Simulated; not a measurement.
# Cost against accuracy in the optics of HfS2 (model structure)

How far do the settings move the optical read-outs of HfS2 (model structure)? The cell was made here by substitution or stacking, whether or not such a phase is known.

Main program and level: unnamed code; DFT, PBE, plane-wave PAW, default files, scalar-relativistic, independent-particle optical response without local fields.

This is a report of a sequence of runs, with most program output left out.

In doubt: masses and optical values from hybrid runs of this build are listed as unsure, which bears on optical spectra.

## (1) The starting structure

The cell holds 3 atoms: 1 Hf and 2 S. Cell: a = 3.536 Å, b = 3.536 Å, c = 29.703 Å, α = 90.0°, β = 90.0°, γ = 120.0°. All Ti replaced by Hf in a single layer of TiS2. Vacuum lies along c. The height across the vacuum is the one that the program set for its solve, not the one typed.

## (2) Relaxation

Spectra hang on bond lengths, so the cell is first brought to its minimum.

This step: DFT, PBE, plane-wave PAW, default files, scalar-relativistic, relaxation.

File input.yaml:

```yaml
crystal:
  lattice:
    - [3.53649189, 0.0, 0.0]
    - [-1.76824595, 3.06269182, 0.0]
    - [0.0, 0.0, 18.8475]
  atoms:
    - { symbol: Hf, position: [0.0, 0.0, 0.5] }
    - { symbol: S, position: [0.33333333, 0.66666667, 0.42170327] }
    - { symbol: S, position: [0.66666667, 0.33333333, 0.57829673] }
  periodic: [true, true, false]
kpoints:
  mp_grid: { grid: [9, 9, 1] }
scf:
  occupations: { method: fermi_dirac, width: 0.05 }
hamiltonian:
  xc: pbe
  pseudopotentials: { kind: paw }
output:
  forces: true
  stress: true
relax:
  f_tol: 0.02
  max_steps: 50
  cell: {}
```

Run with:

```sh
> dft run input.yaml --threads 4 --pin off --max-ram 8192MiB --backend cpu --events-out ev --progress --plain --runs-dir out
```

It took 13 s on 4 threads of Intel Xeon Platinum 8488C (Sapphire Rapids), shared host; peak memory 0.69 GiB; 23 s of CPU time.

With the open boundary the program solves in a cell lengthened to 29.7 Å along the normal; volumes below are of that cell.

Relaxation path:

```
step  energy less that of the first step (eV)  largest force component (eV/Å)  volume (Å³)
   1                                   0.0000                          0.2822       321.72
   2                                  -0.0779                          0.0206       343.85
   3                                  -0.0780                          0.0096       343.18
  4*                                  -0.0787                          0.0092       343.18
```

Relaxation steps marked * repeat the geometry before them on a plane-wave basis chosen anew for their cell, so energy and pressure can jump there.

The run keeps the 12 symmetry operations that it works with, so distortions that break them were not tested.

```
cell as run  before  after  change
      a (Å)   3.536  3.653  +3.3 %
      b (Å)   3.536  3.653  +3.3 %
```

The atoms that moved most (Å, along periodic axes as changes of fractional coordinates times the final cell, across vacuum about the mean position):

```
atom     dx     dy      dz  length
  S3  0.000  0.000  -0.031   0.031
  S2  0.000  0.000   0.031   0.031
```

Final coordinates:

```xyz
3
Lattice="3.6525 0.0000 0.0000 -1.8263 3.1632 0.0000 0.0000 0.0000 29.7028" Properties=species:S:1:pos:R:3
Hf    0.0000    0.0000    9.4238
S     0.0000    2.1088    7.9786
S     1.8263    1.0544   10.8689
```

The relaxation ends with a largest force component of 0.0092 eV/Å.

## (3) Spectrum

The spectrum is a sum over vertical transitions between filled and empty bands at the fixed density, so many empty bands are needed.

This step: DFT, PBE, plane-wave PAW, default files, scalar-relativistic, independent-particle optical response without local fields.

File input.yaml:

```yaml
crystal:
  lattice:
    - [3.6525492013, 3.0e-09, 0.0]
    - [-1.8262746032, 3.1632003954, 0.0]
    - [0.0, 0.0, 17.89]
  atoms:
    - { symbol: Hf, position: [0.0, 0.0, 0.5] }
    - { symbol: S, position: [0.3333333333, 0.6666666667, 0.4192190884] }
    - { symbol: S, position: [0.6666666667, 0.3333333333, 0.5807809116] }
kpoints:
  mp_grid: { grid: [8, 8, 1] }
scf:
  occupations: { method: fixed }
hamiltonian:
  xc: pbe
  pseudopotentials: { kind: paw }
output:
  optics:
    e_range: [0, 15]
    de: 0.05
    sigma: 0.1
    nscf_kmesh: { grid: [15, 15, 1] }
    bands: { spectra_wanted_up_to: 15 }
```

It took 26 s on 4 threads; peak memory 1.1 GiB; 72 s of CPU time.

Numbers from this step:

```
static polarisability along x                         : 4.485 Å
onset (0.5 % absorbance, or the direct gap if higher) : 2.072 eV
strongest absorbance peak                             : 2.570 eV
peak absorbance                                       : 20.72 %
least direct gap on the mesh                          : 2.072 eV
bands summed                                          : 60
spectra valid up to                                   : 20.51 eV
program's estimate of the k-sum error in Im epsilon   : 0.07 %
electrons in the f-sum                                : 21.19
```

The absorbance of the free sheet, E ∥ x or y has structure finer than the step of the table below, so its rows give means over 0.25 eV, whole bins alone (the curve runs from 0 to 15 eV). Peaks (eV: height): 2.550: 20.6, 4.600: 7.10, 5.350: 18.4, 6.350: 18.4, 8.800: 12.0, 9.800: 11.6, 13.350: 9.44.

Table of absorbance of the free sheet, E ∥ x or y by photon energy; means over each step:

```
photon energy (eV)  absorbance of the free sheet, E ∥ x or y (%)
              1.75                                       0.00176
              2.00                                          1.02
              2.25                                          6.74
              2.50                                          17.9
              2.75                                          14.1
              3.00                                          8.28
              3.25                                          5.41
              3.50                                          3.77
              3.75                                          3.01
              4.00                                          3.09
              4.25                                          3.67
              4.50                                          5.86
              4.75                                          4.69
              5.00                                          5.65
              5.25                                          13.9
              5.50                                          15.9
              5.75                                          13.5
              6.00                                          14.9
              6.25                                          16.8
              6.50                                          15.0
              6.75                                          13.4
              7.00                                          14.8
              7.25                                          12.9
              7.50                                          10.3
              7.75                                          9.21
              8.00                                          10.4
              8.25                                          8.93
              8.50                                          8.78
              8.75                                          11.2
              9.00                                          10.2
              9.25                                          9.21
              9.50                                          9.16
              9.75                                          11.0
             10.00                                          10.7
             10.25                                          9.46
             10.50                                          6.94
             10.75                                          6.76
             11.00                                          6.48
             11.25                                          5.76
             11.50                                          5.76
             11.75                                          6.76
             12.00                                          7.16
             12.25                                          7.92
             12.50                                          6.81
             12.75                                          6.38
             13.00                                          7.22
             13.25                                          8.59
             13.50                                          7.95
             13.75                                          6.83
             14.00                                          7.42
             14.25                                          6.10
             14.50                                          5.21
             14.75                                          4.95
```

## (4) Sum at the mesh points, 15×15×1

How good is the plain sum over mesh points?

Changes to input.yaml since step 3:

```diff
@@ -22,2 +22,3 @@
     nscf_kmesh: { grid: [15, 15, 1] }
+    kdotp_interpolation: "off"
     bands: { spectra_wanted_up_to: 15 }
```

It took 15 s on 4 threads; peak memory 0.7 GiB.

Read-outs, printed or worked out from the files:

```
static polarisability along x : 4.491 Å
spectra valid up to           : 20.81 eV
```

The sum runs over mesh points 0.13 Å⁻¹ apart with no interpolation, so peaks are partly noise of the mesh and static values carry its error.

The absorbance of the free sheet has structure finer than the step of the table below, so its rows give means over 0.5 eV, whole bins alone (the curve runs from 0 to 15 eV). Peaks (eV: height): base run 2.55: 20.6, 4.60: 7.10, 5.35: 18.4, 6.35: 18.4, 8.80: 12.0, 9.80: 11.6, 13.35: 9.44; sum at the mesh points, 15×15×1 2.50: 18.2, 2.90: 19.2, 5.35: 17.7, 6.05: 18.0, 6.30: 17.1, 6.95: 16.7, 8.65: 12.5.

The runs together. Table of absorbance of the free sheet by photon energy; means over each step:

```
photon energy (eV)  base run (%)  sum at the mesh points, 15×15×1 (%)
               1.5             0                                    0
               2.0          1.64                                 1.78
               2.5          15.4                                 13.8
               3.0          8.54                                 10.2
               3.5          3.87                                 3.67
               4.0          3.13                                 2.91
               4.5          5.30                                 5.22
               5.0          6.44                                 6.60
               5.5          15.6                                 15.6
               6.0          14.8                                 14.8
               6.5          15.1                                 15.0
               7.0          14.3                                 14.8
               7.5          10.4                                 10.1
               8.0          9.79                                 9.55
               8.5          9.31                                 9.52
               9.0          10.4                                 10.1
               9.5          9.44                                 9.42
              10.0          10.8                                 11.0
              10.5          7.31                                 6.91
              11.0          6.42                                 6.73
              11.5          5.86                                 5.74
              12.0          7.25                                 7.29
              12.5          7.04                                 6.91
              13.0          7.25                                 7.35
              13.5          7.89                                 7.90
              14.0          7.12                                 7.02
              14.5          5.27                                 5.52
```

The static polarisability stays at 4.49 Å and the least direct gap stays at 2.07 eV, in 59 % of the base run's time.

## (5) Hybrid HSE06

A hybrid functional mixes in exact exchange, which opens the gap towards quasiparticle values at a higher cost.

This step: DFT, HSE06, plane-wave PAW, default files, scalar-relativistic, independent-particle optical response without local fields.

Changes to input.yaml since step 4:

```diff
@@ -10,7 +10,8 @@
 kpoints:
-  mp_grid: { grid: [8, 8, 1] }
+  mp_grid: { grid: [5, 5, 1] }
 scf:
   occupations: { method: fixed }
+  n_extra_bands: 16
 hamiltonian:
-  xc: pbe
+  xc: hse06
   pseudopotentials: { kind: paw }
@@ -20,5 +21,4 @@
     de: 0.05
-    sigma: 0.1
-    nscf_kmesh: { grid: [15, 15, 1] }
-    kdotp_interpolation: "off"
-    bands: { spectra_wanted_up_to: 15 }
+    sigma: 0.15
+    nscf_kmesh: { grid: [9, 9, 1] }
+    bands: scf
```

Run time: 11 min. Hardware: 4 threads; peak memory 1.9 GiB; 28 min of CPU time.

Numbers from this step:

| Item | Value |
| --- | --- |
| static polarisability along x | 3.036 Å |
| least direct gap on the mesh | 3.032 eV |
| bands summed | 35 |
| spectra valid up to | 9.086 eV |
| electrons in the f-sum | 20.34 |

The sum runs over mesh points 0.22 Å⁻¹ apart with no interpolation, so peaks are partly noise of the mesh and static values carry its error.

The runs together. The absorbance of the free sheet by photon energy; read off at these points:

```
photon energy (eV)  base run (%)  hybrid HSE06 (%)
             1.750             0                 0
             2.000         0.568                 0
             2.250          5.97                 0
             2.500          19.1                 0
             2.550          20.6            1.0e-4
             2.750          13.4            0.0968
             3.000          8.19              3.52
             3.250          5.35              11.6
             3.450          3.99              21.3
             3.500          3.74              20.6
             3.750          2.96              6.43
             4.000          3.08              3.00
             4.250          3.62              8.19
             4.500          6.01              11.9
             4.750          4.18              2.29
             5.000          5.47              4.08
             5.250          14.3              2.26
             5.350          18.4              2.50
             5.500          15.8              3.27
             5.750          13.4              6.84
             6.000          15.0              3.56
             6.250          16.4              9.21
             6.350          18.4              16.7
             6.500          14.3              19.2
             6.750          13.1              19.9
             6.950          15.2              10.1
             7.000          15.0              8.15
             7.250          12.9              17.2
             7.500          10.2              13.8
             7.700          8.88              20.9
             7.750          8.97              20.1
             8.000          10.9              14.3
             8.250          8.83              11.6
             8.500          8.42              12.1
             8.750          11.8              13.0
             8.800          12.0              12.9
             9.000          10.0              12.6
             9.250          9.07                 -
             9.500          9.06                 -
             9.750          11.3                 -
            10.000          10.5                 -
            10.250          9.69                 -
            10.500          6.79                 -
            10.750          6.75                 -
            11.000          6.49                 -
            11.250          5.67                 -
            11.500          5.75                 -
            11.750          6.78                 -
            12.000          7.06                 -
            12.250          8.14                 -
            12.500          6.62                 -
            12.750          6.32                 -
            13.000          7.31                 -
            13.250          8.67                 -
            13.500          7.93                 -
            13.750          6.70                 -
            14.000          7.59                 -
            14.250          6.04                 -
            14.500          5.15                 -
            14.750          4.84                 -
            15.000          5.18                 -
```

The static polarisability goes from 4.49 to 3.04 Å and the least direct gap goes from 2.07 to 3.03 eV, at 25 times the base run's time. The lines are 0.15 eV wide here and 0.1 eV there, which moves peaks by itself. Part of this change is the error of a sum at mesh points without interpolation, not the method.

## (6) The ladder

Times are for 4 threads of Intel Xeon Platinum 8488C (Sapphire Rapids), shared host. Results by setting:

```
no.                                                run  static polarisability along x (Å)  least direct gap on the mesh (eV)    time  memory (GiB)
  1                                           spectrum                              4.485                              2.072    26 s           1.1
  2  sum at the mesh points, 15×15×1 (k not converged)                              4.491                              2.072    15 s          0.70
  3                     hybrid HSE06 (k not converged)                              3.036                              3.032  11 min           1.9
```

## (7) Results

* static polarisability along x: 4.49 Å
* onset (0.5 % absorbance, or the direct gap if higher): 2.07 eV
* strongest absorbance peak: 2.57 eV
* peak absorbance: 20.7 %

What this shows: The static polarisability moves most in “hybrid HSE06” (-32 %, partly through the sum over k). It changes by under 1 % in “sum at the mesh points, 15×15×1”. Lines 0.1 eV wide carry a tail of absorption under the direct gap, past the threshold already at 1.99 eV. Across the runs of step 6 the static polarisability along x runs from 3.04 Å (hybrid HSE06 (k not converged)) to 4.49 Å (sum at the mesh points, 15×15×1 (k not converged)), while the wall time spans a factor of 43. Excitons and phonon-assisted transitions are missing, and so are local fields; PBE gaps are as a rule too small, which pulls the onset down and the polarisability up. In the base run ε includes the program's bounded estimate of what the bands above those summed add. Spin-orbit coupling is left out although heavy atoms are present. In the base run the cell is 17.9 Å high, and the in-plane polarisability is (ε − 1) times that height over 4π; a run in another cell uses its own height.

[Logs are printed without paths, hosts, clocks, repeated set-up lines and the standing remarks that a program may print on its own settings, such as how far it seeks lower states.]

[Hosts, paths, dates, database ids (printed as entryN), source tags and the programs' standing remarks are cut or masked in the printed files.]
